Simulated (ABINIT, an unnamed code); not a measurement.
# YOF (P4/nmm): G0W0 on several meshes in ABINIT

How does the mesh move the gap of YOF (P4/nmm)?

Program: ABINIT 10.8.3. Level of theory: LDA and many-body steps on it, plane waves. Results are calculated unless marked as measured.

This is a report of a sequence of runs, with most program output left out.

## 1. Set-up

Symmetry: P4/nmm, No. 129, tetragonal system. Conventional cell: a = 3.832 Å, b = 3.832 Å, c = 5.447 Å, α = 90.00°, β = 90.00°, γ = 90.00°. Y has 4 O at 2.24 Å and 4 F at 2.48 Å nearest. Nearest to O lie 4 Y at 2.24 Å. Nearest to F lie 4 Y at 2.48 Å. Farther neighbours and most contacts between anions are not listed.

Coordinates:

```cif
data_structure
_symmetry_space_group_name_H-M 'P4/nmm:1'
_symmetry_Int_Tables_number 129
_cell_length_a 3.8323
_cell_length_b 3.8323
_cell_length_c 5.4467
_cell_angle_alpha 90.000
_cell_angle_beta 90.000
_cell_angle_gamma 90.000
_cell_volume 79.99
loop_
_atom_site_label
_atom_site_type_symbol
_atom_site_symmetry_multiplicity
_atom_site_Wyckoff_symbol
_atom_site_fract_x
_atom_site_fract_y
_atom_site_fract_z
_atom_site_occupancy
Y1 Y 2 c 0.50000 0.00000 0.71148 1
O1 O 2 b 0.00000 0.00000 0.50000 1
F1 F 2 a 0.50000 0.50000 0.00000 1
```

The cell and positions are those that the Materials Project relaxed with its own functionals (PBE, PBE+U or r2SCAN), kept fixed.

## 2. Empty states on the mesh, 4×4×2 mesh, 288 bands

This step: ABINIT 10.8.3; DFT, LDA, plane waves, norm-conserving pseudopotentials.

The sums over transitions need many empty states on a uniform mesh; this step solves for them.

run.abi reads:

```
acell 3*1.0 Angstrom
rprim 
  3.832268950000 0.000000000000 0.000000000000
  0.000000000000 3.832268950000 0.000000000000
  0.000000000000 0.000000000000 5.446658780000
ntypat 3
znucl 39 8 9
natom 6
typat 1 1 2 2 3 3
xred 
  0.500000000000 0.000000000000 0.711475520000
  0.000000000000 0.500000000000 0.288524480000
  0.000000000000 0.000000000000 0.500000000000
  0.500000000000 0.500000000000 0.500000000000
  0.500000000000 0.500000000000 0.000000000000
  0.000000000000 0.000000000000 0.000000000000
pp_dirpath "pseudos"
pseudos "Y.upf, O.upf, F.upf"
ecut 36
ngkpt 4 4 2
nshiftk 1
shiftk 0 0 0
kptopt 1
chksymbreak 0
iscf -2
irdden 1
istwfk *1
nband 288
nbdbuf 26
tolwfr 1e-09
nstep 60
prtvol 0
indata_prefix "in"
outdata_prefix "out"
tmpdata_prefix "tmp"
```

Launch:

```console
$ OMP_NUM_THREADS=1 mpirun -n 4 abinit run.abi > log
```

Wall time 3.7 min (4 MPI ranks of Intel Xeon Platinum 8559C (Emerald Rapids), shared host); peak memory 0.69 GiB; 15 min of CPU time.

This step gave:

```yaml
gap: 4.823 eV
k_of_the_valence_top: 0.25, 0.25, 0.5
k_of_the_conduction_bottom: 0, 0, 0
least_direct_gap: 5.073 eV
k_points_computed: 12
lowest_point_of_the_top_converged_band_above_the_valence_top: 108.1832 eV
```

On this mesh the gap is 4.823 eV.

The density comes from a self-consistent run that is not shown.

## 3. Screening, 4×4×2 mesh, 121 bands, screening to 141.5 eV

The RPA dielectric matrix is built and inverted for each q.

This step: RPA screening on LDA, plane waves, norm-conserving pseudopotentials.

Edit run.abi of step 2 so:

```diff
@@ -24,10 +24,11 @@
 chksymbreak 0
-iscf -2
-irdden 1
 istwfk *1
-nband 288
-nbdbuf 26
-tolwfr 1e-09
-nstep 60
-prtvol 0
+occopt 1
+irdwfk 1
+optdriver 3
+nband 121
+ecuteps 5.2
+inclvkb 2
+awtr 1
+symchi 1
 indata_prefix "in"
```

Elapsed: 1.7 min, on 4 MPI ranks; peak memory 1.9 GiB.

Numbers from this step:

| Quantity | Value |
| --- | --- |
| ε∞ with local fields, on this mesh, along the program's q direction | 3.277 |
| the same without local fields | 3.626 |
| plasma frequency | 28.76 eV |
| plane waves in the screening matrix | 319 |

Local fields lower ε∞ by 10 %. On a Γ-centred mesh this coarse the value itself is usually too large, while a short band sum pulls it down.

## 4. 4×4×2

The self-energy is evaluated for the states that the input lists, and the levels follow from it, in one-shot runs by the linearised quasiparticle equation.

This step: G0W0 on LDA, plane waves, norm-conserving pseudopotentials.

Edit run.abi of step 3 so:

```diff
@@ -27,8 +27,17 @@
 irdwfk 1
-optdriver 3
+optdriver 4
 nband 121
+gwcalctyp 0
+ecutsigx 36
+symsigma 1
+nkptgw 2
+kptgw 
+  0.2500000000 0.2500000000 0.5000000000
+  0.0000000000 0.0000000000 0.0000000000
+bdgw 
+  23 26
+  23 26
 ecuteps 5.2
-inclvkb 2
-awtr 1
-symchi 1
+irdscr 1
+ppmodel 1
 indata_prefix "in"
```

Wall time 20 s (4 MPI ranks); peak memory 1.6 GiB.

Numbers from this step:

```
G0W0 gap on the points computed              : 6.64 eV
starting gap on the mesh                     : 4.823 eV
k of the valence top                         : 0.25, 0.25, 0.5
k of the conduction bottom                   : 0, 0, 0
Z at the valence top                         : 0.798
Z at the conduction bottom                   : 0.865
least direct G0W0 gap on the computed points : 6.910 eV
```

The gap on the mesh goes from 4.82 eV to 6.64 eV, a correction of +1.82 eV.

## 5. Empty states on the mesh, 2×2×2 mesh, 133 bands

This step: DFT, LDA, plane waves, norm-conserving pseudopotentials.

Edit run.abi of step 4 so:

```diff
@@ -19,3 +19,3 @@
 ecut 36
-ngkpt 4 4 2
+ngkpt 2 2 2
 nshiftk 1
@@ -24,20 +24,10 @@
 chksymbreak 0
+iscf -2
+irdden 1
 istwfk *1
-occopt 1
-irdwfk 1
-optdriver 4
-nband 121
-gwcalctyp 0
-ecutsigx 36
-symsigma 1
-nkptgw 2
-kptgw 
-  0.2500000000 0.2500000000 0.5000000000
-  0.0000000000 0.0000000000 0.0000000000
-bdgw 
-  23 26
-  23 26
-ecuteps 5.2
-irdscr 1
-ppmodel 1
+nband 133
+nbdbuf 12
+tolwfr 1e-09
+nstep 60
+prtvol 0
 indata_prefix "in"
```

Elapsed: 48 s, on 4 MPI ranks; peak memory 0.39 GiB.

Numbers from this step:

```
gap                                                           : 4.954 eV
k of the valence top                                          : 0, 0, 0.5
k of the conduction bottom                                    : 0, 0, 0
least direct gap                                              : 5.073 eV
k points computed                                             : 6
lowest point of the top converged band, above the valence top : 58.1763 eV
```

On this mesh the gap is 4.954 eV.

## 6. Screening, 2×2×2 mesh, 121 bands, screening to 141.5 eV

This step: RPA screening on LDA, plane waves, norm-conserving pseudopotentials.

Edit run.abi of step 5 so:

```diff
@@ -24,10 +24,11 @@
 chksymbreak 0
-iscf -2
-irdden 1
 istwfk *1
-nband 133
-nbdbuf 12
-tolwfr 1e-09
-nstep 60
-prtvol 0
+occopt 1
+irdwfk 1
+optdriver 3
+nband 121
+ecuteps 5.2
+inclvkb 2
+awtr 1
+symchi 1
 indata_prefix "in"
```

Wall time 24 s (4 MPI ranks); peak memory 1.2 GiB.

Numbers from this step:

```yaml
eps_infinity_with_local_fields_on_this_mesh_along_the_program_s_q_direction: 3.459
the_same_without_local_fields: 3.809
plasma_frequency: 28.76 eV
plane_waves_in_the_screening_matrix: 319
```

## 7. 2×2×2

This step: G0W0 on LDA, plane waves, norm-conserving pseudopotentials.

Edit run.abi of step 6 so:

```diff
@@ -27,8 +27,17 @@
 irdwfk 1
-optdriver 3
+optdriver 4
 nband 121
+gwcalctyp 0
+ecutsigx 36
+symsigma 1
+nkptgw 2
+kptgw 
+  0.0000000000 0.0000000000 0.5000000000
+  0.0000000000 0.0000000000 0.0000000000
+bdgw 
+  23 26
+  23 26
 ecuteps 5.2
-inclvkb 2
-awtr 1
-symchi 1
+irdscr 1
+ppmodel 1
 indata_prefix "in"
```

It took 9.1 s on 4 MPI ranks; peak memory 0.96 GiB; 36 s of CPU time.

This step gave:

```
G0W0 gap on the points computed              : 6.810 eV
starting gap on the mesh                     : 4.954 eV
k of the valence top                         : 0, 0, 0.5
k of the conduction bottom                   : 0, 0, 0
Z at the valence top                         : 0.803
Z at the conduction bottom                   : 0.868
least direct G0W0 gap on the computed points : 6.929 eV
```

Against G0W0 in ABINIT (4×4×2 mesh, 121 bands, screening to 141.5 eV, Godby-Needs plasmon pole), the gap moves by +0.170 eV.

## 8. Empty states on the mesh, 4×4×4 mesh, 133 bands

This step: DFT, LDA, plane waves, norm-conserving pseudopotentials.

Edit run.abi of step 7 so:

```diff
@@ -19,3 +19,3 @@
 ecut 36
-ngkpt 2 2 2
+ngkpt 4 4 4
 nshiftk 1
@@ -24,20 +24,10 @@
 chksymbreak 0
+iscf -2
+irdden 1
 istwfk *1
-occopt 1
-irdwfk 1
-optdriver 4
-nband 121
-gwcalctyp 0
-ecutsigx 36
-symsigma 1
-nkptgw 2
-kptgw 
-  0.0000000000 0.0000000000 0.5000000000
-  0.0000000000 0.0000000000 0.0000000000
-bdgw 
-  23 26
-  23 26
-ecuteps 5.2
-irdscr 1
-ppmodel 1
+nband 133
+nbdbuf 12
+tolwfr 1e-09
+nstep 60
+prtvol 0
 indata_prefix "in"
```

It took 1.8 min on 4 MPI ranks; peak memory 0.54 GiB.

Numbers from this step:

| Quantity | Value |
| --- | --- |
| gap | 4.823 eV |
| k of the valence top | 0.25, 0.25, 0.5 |
| k of the conduction bottom | 0, 0, 0 |
| least direct gap | 5.073 eV |
| k points computed | 18 |
| lowest point of the top converged band, above the valence top | 58.0454 eV |

On this mesh the gap is 4.823 eV.

## 9. Screening, 4×4×4 mesh, 121 bands, screening to 141.5 eV

This step: RPA screening on LDA, plane waves, norm-conserving pseudopotentials.

Edit run.abi of step 8 so:

```diff
@@ -24,10 +24,11 @@
 chksymbreak 0
-iscf -2
-irdden 1
 istwfk *1
-nband 133
-nbdbuf 12
-tolwfr 1e-09
-nstep 60
-prtvol 0
+occopt 1
+irdwfk 1
+optdriver 3
+nband 121
+ecuteps 5.2
+inclvkb 2
+awtr 1
+symchi 1
 indata_prefix "in"
```

Wall time 4.5 min (4 MPI ranks); peak memory 2.7 GiB.

This step gave:

- ε∞ with local fields, on this mesh, along the program's q direction: 3.259
- the same without local fields: 3.607
- plasma frequency: 28.76 eV
- plane waves in the screening matrix: 319

## 10. 4×4×4

This step: G0W0 on LDA, plane waves, norm-conserving pseudopotentials.

Edit run.abi of step 9 so:

```diff
@@ -27,8 +27,17 @@
 irdwfk 1
-optdriver 3
+optdriver 4
 nband 121
+gwcalctyp 0
+ecutsigx 36
+symsigma 1
+nkptgw 2
+kptgw 
+  0.2500000000 0.2500000000 0.5000000000
+  0.0000000000 0.0000000000 0.0000000000
+bdgw 
+  23 26
+  23 26
 ecuteps 5.2
-inclvkb 2
-awtr 1
-symchi 1
+irdscr 1
+ppmodel 1
 indata_prefix "in"
```

Elapsed: 30 s, on 4 MPI ranks; peak memory 2.2 GiB; 2 min of CPU time.

This step gave:

```
G0W0 gap on the points computed              : 6.678 eV
starting gap on the mesh                     : 4.823 eV
k of the valence top                         : 0.25, 0.25, 0.5
k of the conduction bottom                   : 0, 0, 0
least direct G0W0 gap on the computed points : 6.949 eV
```

Against G0W0 in ABINIT (4×4×2 mesh, 121 bands, screening to 141.5 eV, Godby-Needs plasmon pole), the gap moves by +0.038 eV.

## 11. Side by side

Times are wall times on 4 MPI ranks of Intel Xeon Platinum 8559C (Emerald Rapids), shared host, good to a factor of about two. A run's time includes the screening step that it read.

```
  run   mesh  bands  screening cutoff (eV)  DFT gap (eV)  gap on the mesh (eV)  direct (eV)  ε∞ used     time
4×4×2  4×4×2    121                  141.5         4.823                 6.640        6.910     3.28  2.1 min
2×2×2  2×2×2    121                  141.5         4.954                 6.810        6.929     3.46     33 s
4×4×4  4×4×4    121                  141.5         4.823                 6.678        6.949     3.26  4.9 min
```

## 12. Outcome

| Item | Value |
| --- | --- |
| 4×4×2 | 6.640 eV |
| 2×2×2 | 6.810 eV |
| 4×4×4 | 6.678 eV |
| known limits | not at the basis limit; no spin-orbit coupling; coarse k mesh |

**Reading.** 2×2×2: +0.170 eV against 4×4×2, +0.131 eV of it in the start. 4×4×4: +0.038 eV against 4×4×2. Bands and cutoff are finite, so the gap is not at the basis limit. The miss can reach some tenths of an eV and take either sign; the mesh is an error of its own. In the G0W0 runs levels were corrected at 2 k points alone, so a gap called «on the mesh» is the least over those, and an edge elsewhere would be missed. The 4×4×2 mesh is coarse for this cell, which bears on the long-range parts of exchange and screening. The many-body steps are scalar-relativistic: spin-orbit coupling is not in them.

[Paths, hosts, dates, memory and timing lines, banners, echoed tables and standing remarks are left out of the program output.]

[Logs are printed without paths, hosts, clocks, repeated set-up lines and the standing remarks that a program may print on its own settings, such as how far it seeks lower states.]

[Runs of the session that timed out or met a known fault of the program may be left out.]

[Hosts, paths, dates, database ids (printed as entryN), source tags and the programs' standing remarks are cut or masked in the printed files.]

[G0W0 gaps are taken among the corrected bands and points alone; a level outside them can change the order at an edge.]

[Where the unnamed code stands beside ABINIT at settings called matched, ABINIT's density can come from a denser mesh and the files from another edition; pairs whose starting gaps differed by over 0.03 eV were left out, so agreement reads better than it is.]
